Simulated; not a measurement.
# Sc_Al (+1) in a 72-atom cell of AlN (P6_3mc), part 2 of 3

Aim: the structure, spin and electronic states of Sc_Al in AlN (P6_3mc) with charge +1. The model is a cell of 72 host atoms with 1 Al taken out and 1 Sc put in.

Plane-wave PAW DFT, r2SCAN and HSE06; relaxation and single points of a defect supercell at fixed charge in a uniform background.

So far: Set-up; Geometry, r2SCAN.

**3. Relaxing the atoms, HSE06**

Level of this step: plane-wave PAW DFT, HSE06; relaxation of all atoms of a supercell at fixed charge in a uniform background; PAW set soft_1.

A change of functional changes the forces, most of all where a carrier localises, so the structure is relaxed again under HSE06.

qp1_M1.hrelax/input.yaml

```yaml
crystal:
  checkpoint: "../qp1_M1.relax.run"
  host: checkpoint
total_charge: 1
basis:
  ecutwfc: 420
  xc_grid: 2
hamiltonian:
  xc: hse06
  pseudopotentials: { kind: paw, paw: { folder: soft_1 } }
kpoints:
  mp_grid: { grid: [1, 1, 1], shift: [0.25, 0.25, 0.25] }
magnetization:
  spin_polarized: true
  initial_magnetization: 1
  spin_locking: { lock_magnetization: hard }
scf:
  occupations: { method: fixed }
  max_iter: 100
output:
  forces: true
  charged_corrections:
    epsilon: [4.49, 4.49, 4.72]
    static_epsilon: [8.15, 8.15, 9.65]
    defect_position: [0.444444, 0.555556, 0.499602]
relax:
  f_tol: 0.03
  max_steps: 40
  escape_saddle: false
checkpoint:
  write: "../qp1_M1.hrelax.run"
  compress: false
  write_wavefunctions: true
  write_every: 100000
```

Launch:

```console
$ dft run input.yaml --threads 8 --pin off --max-ram 18841MiB --backend cpu --events-out ev --progress --plain --runs-dir out
```

Numbers of over 12 decimals in the logs are rounded to 6 here.

Log:

```text
[...]
Warning: kpoints.mp_grid.shift: disabling space-group detection — at a shift other than 0 and half a step a hybrid functional's run that is held to the crystal's symmetry can end above its lowest state, and by default nothing tells of it, so the full k-mesh [...]
crystal.checkpoint: the structure is that of <dir>, a `relax` run, at its step 6: its result, under r2scan at a charge of 1 e; 72 atoms read, 0 with a starting moment; this deck's functional is hse06; no density is read with it (checkpoint.read); [...]
exact exchange: scf.exx.singularity resolves to wigner_seitz, which cuts the screened interaction at the faces of the exchange supercell's Wigner-Seitz cell, so that each pair interacts once, at the shortest of its separations (the periodic images that this [...]
[...]
davidson cushion auto → on  (no smearing: the cushion is to keep the highest requested band from converging to the state above it; pin scf.eigensolver.cushion to override)
Crystal: 72 atoms, lattice volume = 748.907 Å³
Basis set: ecut = 420 eV, 14685 PW (Γ), exchange–correlation on 128×128×144 points (8 copies of the dense FFT grid, shifted against one another)
Bands: 220, of which v1, the nominal top of the filled ones, is band 148 counted from 1 (147 counted from 0)
Symmetry: 1 space group operations
k-points: 1
[...]
Starting moments: Σ|m| = 1 μB on 72 of 72 sites
[...]
SCF iter  17: F=-34878.978089 eV  HF=-34878.978089 eV  |F-HF|=5.96e-8  |Δ(HF+E_count)|=   7.04e-8  Δρ=2.05e-6 (↑1.90e-6 ↓2.05e-6)  dr2=8.99e-8  dr2_m=1.38e-8  M=1.000 μB ∫|m|=1.109 μB  ethr=5.13e-11  ⟨swp⟩=4.0  Hψ=1267  notcnv=0
SCF 1 converged in 17 iterations: F = -34878.978089 eV  dr2 = 8.99e-8
[...]
Starting moments: Σ|m| = 1 μB on 72 of 72 sites; this step starts from the density that it was given
[...]
Exchange kernel: α = 0.2500, screened, ω = 0.2079 Å⁻¹, Wigner–Seitz truncation, v(0) = 858.6100 eV·Å³, q-mesh 1×1×1, nearest image of the exchange supercell L = 9.32 Å, pair-density grid 45×45×48, without the augmentation charges, whose exchange is taken in [...]
Frozen-core exchange: fock
[...]
SCF iter   7: F=-34895.186821 eV  HF=-34895.186825 eV  |F-HF|=4.27e-6  |Δ(HF+E_count)|=   5.91e-6  Δρ=4.86e-5 (↑2.71e-5 ↓4.86e-5)  dr2=1.43e-5  dr2_m=7.93e-6  M=1.000 μB ∫|m|=1.234 μB  ethr=2.47e-8  ⟨swp⟩=4.0  Hψ=1169  notcnv=0
SCF 2 stopped early in 7 iterations: F = -34895.186821 eV  dr2 = 1.43e-5
  Residual-converged pass: ⟨swp⟩=3.0  Hψ=1110  notcnv=0  max |occ|·‖R‖ = 4.1e-6 eV (tolerance 6.7e-6 eV)  dr2=1.44e-5  dr2_m=8.03e-6  dr2_onsite=1.19e-6  max |Δocc| = 0.0e0
hybrid outer 1: dexx = +1.104e-1 eV, tail = 8.98e-5 eV
SCF iter   1: F=—  HF=-34895.186188 eV  |F-HF|=—  |Δ(HF+E_count)|=         —  Δρ=2.24e-5 (↑1.78e-5 ↓2.24e-5)  dr2=1.67e-5  dr2_m=7.78e-7  M=1.000 μB ∫|m|=1.235 μB  β_m=0.30  ethr=1.52e-7  ⟨swp⟩=4.0  Hψ=999  notcnv=0
[...]
SCF iter   8: F=-34895.186200 eV  HF=-34895.186200 eV  |F-HF|=1.03e-8  |Δ(HF+E_count)|=   1.98e-9  Δρ=1.15e-6 (↑6.02e-7 ↓1.15e-6)  dr2=1.54e-8  dr2_m=3.54e-9  M=1.000 μB ∫|m|=1.236 μB  ethr=3.11e-11  ⟨swp⟩=5.0  Hψ=1219  notcnv=0  defer=14
SCF 3 converged in 8 iterations: F = -34895.186200 eV  dr2 = 1.54e-8
[...]
hybrid outer 2: dexx = +7.551e-5 eV, tail = 8.08e-8 eV, Δε = 4.66e-3 eV (about 2.14e-4 eV left of the loop's levels), ΔF = 6.23e-3 eV/Å (tail 4.91e-4)
WARN: the filled states extend beyond the cell (their overlap across the Brillouin zone is 0.029, against 0 in a metal and nearly 1 for localised states). With one k-point a hybrid's gap, moments and forces can then be wrong. [...]
this state was not tested for a lower state beside it, because the functional holds exact exchange (a hybrid, or Hartree-Fock), whose exchange loop this test does not read (fock_operator); [...]
relax step   1: F+E_penalty+E_count = -34895.18619991 eV  Δ(F+E_penalty+E_count) = +0.000e0 eV  max|allowed force component| = 7.634e-2 eV/Å  Δτ_max = 0.0000 Å  (32 SCF iters, accepted)
[...]
relax step   2: F+E_penalty+E_count = -34895.18755085 eV  Δ(F+E_penalty+E_count) = -1.351e-3 eV  max|allowed force component| = 5.014e-2 eV/Å  Δτ_max = 0.0032 Å  (13 SCF iters, accepted)
relax step   3: F+E_penalty+E_count = -34895.18971780 eV  Δ(F+E_penalty+E_count) = -2.167e-3 eV  max|allowed force component| = 1.074e-1 eV/Å  Δτ_max = 0.0058 Å  (16 SCF iters, accepted)
relax step   4: F+E_penalty+E_count = -34895.19098235 eV  Δ(F+E_penalty+E_count) = -1.265e-3 eV  max|allowed force component| = 1.501e-1 eV/Å  Δτ_max = 0.0111 Å  (12 SCF iters, dr2 threshold 4.97e-6 eV, accepted)
relax step   5: F+E_penalty+E_count = -34895.19251652 eV  Δ(F+E_penalty+E_count) = -1.534e-3 eV  max|allowed force component| = 1.098e-1 eV/Å  Δτ_max = 0.0030 Å  (9 SCF iters, dr2 threshold 2.25e-5 eV, accepted)
relax step   6: F+E_penalty+E_count = -34895.19420391 eV  Δ(F+E_penalty+E_count) = -1.687e-3 eV  max|allowed force component| = 6.265e-2 eV/Å  Δτ_max = 0.0134 Å  (11 SCF iters, dr2 threshold 6.44e-6 eV, accepted)
relax step   7: F+E_penalty+E_count = -34895.19694586 eV  Δ(F+E_penalty+E_count) = -2.742e-3 eV  max|allowed force component| = 1.438e-1 eV/Å  Δτ_max = 0.0175 Å  (14 SCF iters, dr2 threshold 1.28e-6 eV, accepted)
relax step   8: F+E_penalty+E_count = -34895.20886773 eV  Δ(F+E_penalty+E_count) = -1.192e-2 eV  max|allowed force component| = 3.134e-1 eV/Å  Δτ_max = 0.0266 Å  (18 SCF iters, dr2 threshold 6.73e-6 eV, accepted)
relax step   9: F+E_penalty+E_count = -34895.23525628 eV  Δ(F+E_penalty+E_count) = -2.639e-2 eV  max|allowed force component| = 3.504e-1 eV/Å  Δτ_max = 0.0666 Å  (13 SCF iters, dr2 threshold 9.82e-5 eV, accepted)
relax step  10: F+E_penalty+E_count = -34895.20405966 eV  Δ(F+E_penalty+E_count) = +3.120e-2 eV  max|allowed force component| = 6.981e-1 eV/Å  Δτ_max = 0.0366 Å  (12 SCF iters, dr2 threshold 1.00e-4 eV, rejected (line search))
relax step  11: F+E_penalty+E_count = -34895.26232478 eV  Δ(F+E_penalty+E_count) = -2.707e-2 eV  max|allowed force component| = 1.195e-1 eV/Å  Δτ_max = 0.0182 Å  (15 SCF iters, accepted)
relax step  12: F+E_penalty+E_count = -34895.26366838 eV  Δ(F+E_penalty+E_count) = -1.344e-3 eV  max|allowed force component| = 4.220e-2 eV/Å  Δτ_max = 0.0086 Å  (12 SCF iters, dr2 threshold 1.66e-6 eV, accepted)
[...]
relax step  13: F+E_penalty+E_count = -34895.26397431 eV  Δ(F+E_penalty+E_count) = -3.059e-4 eV  max|allowed force component| = 2.179e-2 eV/Å  Δτ_max = 0.0060 Å  (12 SCF iters, accepted)
hybrid SCF converged: 2 outer / 12 inner (+0 warm-up), last move |dexx| = 7.02e-8 eV, tail = 6.48e-9 eV
Magnetization: 1.0000 μB (148.0000 up, 147.0000 down)
Absolute magnetization: 1.1725 μB (∫|ρ↑−ρ↓|, with the PAW one-centre terms)
[...]
Per-site moments (μB) at R_I (Å): [(0.000102386, 0.777615), (-3.2959819685123014e-5, 0.767704), (0.00220173, 0.777586), [... 69 left out ...]
Free energy (F): -34895.263974 eV
[...]
Internal energy: -34895.263974 eV  (E = F + TS)
E sigma→0 (E₀):  -34895.263974 eV
Fermi energy:    6.162695 (↑ 6.147905, ↓ 6.162695) eV
[...]
--- Forces (eV/Å), atoms counted from 1 ---
  atom   1  Al     0.00184002     0.00121610     0.00212180
  atom   2  Al     0.00262311    -0.01161531    -0.00195974
  [... 6 atoms left out ...]
  atom   9  Al    -0.02179187    -0.01052491    -0.00834291
  [... 1 atom left out ...]
  atom  11  N      0.00489952     0.00284596    -0.00007250
  [... 1 atom left out ...]
  atom  13  Al    -0.00834331    -0.00260670     0.00189615
  [... 20 atoms left out ...]
  atom  34  Sc     0.00144683     0.00180668    -0.00686580
  atom  35  N     -0.00435549     0.00468526     0.00139234
  atom  36  N      0.00129645     0.00647785     0.01574124
  atom  37  Al     0.01015664    -0.00290266     0.00489782
  [... 2 atoms left out ...]
  atom  40  N     -0.00121255    -0.00203195     0.01982402
  [... 2 atoms left out ...]
  atom  43  N      0.00112699    -0.00689009     0.00014620
  [... 1 atom left out ...]
  atom  45  Al     0.00056750     0.01103345    -0.00439375
  [... 27 atoms left out ...]
  max |Σ_I F_I| component: 3.49e-5 eV/Å
[...]
--- Band table (eV) ---
[...]
guard bands above this table: 20 of the run's 220 bands. The solve was not asked for them (output.publish_guard_bands: true or output.eigenvalues: true publishes all)
--- Relaxed structure (13 steps of the walk, 12 accepted, 0 SCFs on fresh bases) ---
  F+E_penalty+E_count = -34895.26397431 eV   max|allowed force component| = 2.179e-2 eV/Å
  atoms:
    - { symbol: Al, position: [0.222096, 0.110626, 0.248337] }
    - { symbol: Al, position: [0.107508, 0.219135, 0.497323] }
    [... 6 atoms left out ...]
    - { symbol: Al, position: [0.218708, 0.442593, 0.246635] }
    [... 1 atom left out ...]
    - { symbol: N, position: [0.207725, 0.437469, 0.435787] }
    [... 1 atom left out ...]
    - { symbol: Al, position: [0.210472, 0.438460, 0.753562] }
    [... 20 atoms left out ...]
    - { symbol: Sc, position: [0.444792, 0.555284, 0.498456] }
    - { symbol: N, position: [0.562686, 0.437212, 0.435697] }
    - { symbol: N, position: [0.444712, 0.555190, 0.193422] }
    - { symbol: Al, position: [0.561229, 0.438513, 0.754117] }
    [... 2 atoms left out ...]
    - { symbol: N, position: [0.444506, 0.555248, 0.716130] }
    [... 2 atoms left out ...]
    - { symbol: N, position: [0.562543, 0.792382, 0.435694] }
    [... 1 atom left out ...]
    - { symbol: Al, position: [0.561355, 0.789262, 0.753782] }
    [... 27 atoms left out ...]
```

The job ended after 37 min (8 threads of Arm Neoverse V1, shared host; peak memory 3.6 GiB).

Relaxation path:

| step | energy less that of the first step (eV) | largest force component (eV/Å) |
| --- | --- | --- |
| 1 | 0.0000 | 0.0763 |
| 2 | -0.0014 | 0.0501 |
| 3 | -0.0035 | 0.1074 |
| 4 | -0.0048 | 0.1501 |
| 5 | -0.0063 | 0.1098 |
| 6 | -0.0080 | 0.0626 |
| 7 | -0.0107 | 0.1438 |
| 8 | -0.0227 | 0.3134 |
| 9 | -0.0491 | 0.3504 |
| 10 | -0.0179 | 0.6981 |
| 11 | -0.0761 | 0.1195 |
| 12 | -0.0775 | 0.0422 |
| 13 | -0.0778 | 0.0218 |

Relaxation step 10 was tried and not accepted.

The atoms that moved most (Å):

| atom | dx | dy | dz | length |
| --- | --- | --- | --- | --- |
| N40 | -0.001 | -0.001 | 0.127 | 0.127 |
| Al45 | 0.001 | 0.077 | 0.016 | 0.079 |
| Al13 | -0.067 | -0.039 | 0.010 | 0.078 |
| Al37 | 0.066 | -0.037 | 0.018 | 0.078 |
| N43 | 0.000 | -0.036 | 0.018 | 0.040 |
| Sc34 | 0.004 | -0.003 | 0.037 | 0.037 |
| N11 | 0.022 | 0.013 | 0.015 | 0.030 |
| N35 | -0.019 | 0.012 | 0.014 | 0.026 |

The largest force component ends at 0.0218 eV/Å, within the tolerance of 0.03 eV/Å. The energy fell by 0.08 eV.

Neighbours of Sc34 at the end:

| atom | distance (Å) |
| --- | --- |
| N35 | 2.004 |
| N11 | 2.013 |
| N43 | 2.013 |
| N40 | 2.167 |
| N36 | 3.037 |
| Al33 | 3.100 |
| Al9 | 3.101 |
| Al41 | 3.102 |
| Al58 | 3.134 |
| Al26 | 3.135 |
| Al66 | 3.137 |
| Al2 | 3.138 |
| Al42 | 3.140 |
| Al10 | 3.141 |

[end of part 2 of 3]

[Logs are printed without paths, hosts, clocks, repeated set-up lines and the standing remarks that a program may print on its own settings, such as how far it seeks lower states.]

[Hosts, paths, dates, database ids (printed as entryN), source tags and the programs' standing remarks are cut or masked in the printed files.]

[A defect's name tells the site on which it was built; relaxed atoms can leave that site.]

[For some hosts the program warned that the k-mesh of the response run may be too coarse for force constants and the static dielectric constant; such warnings are not shown here.]
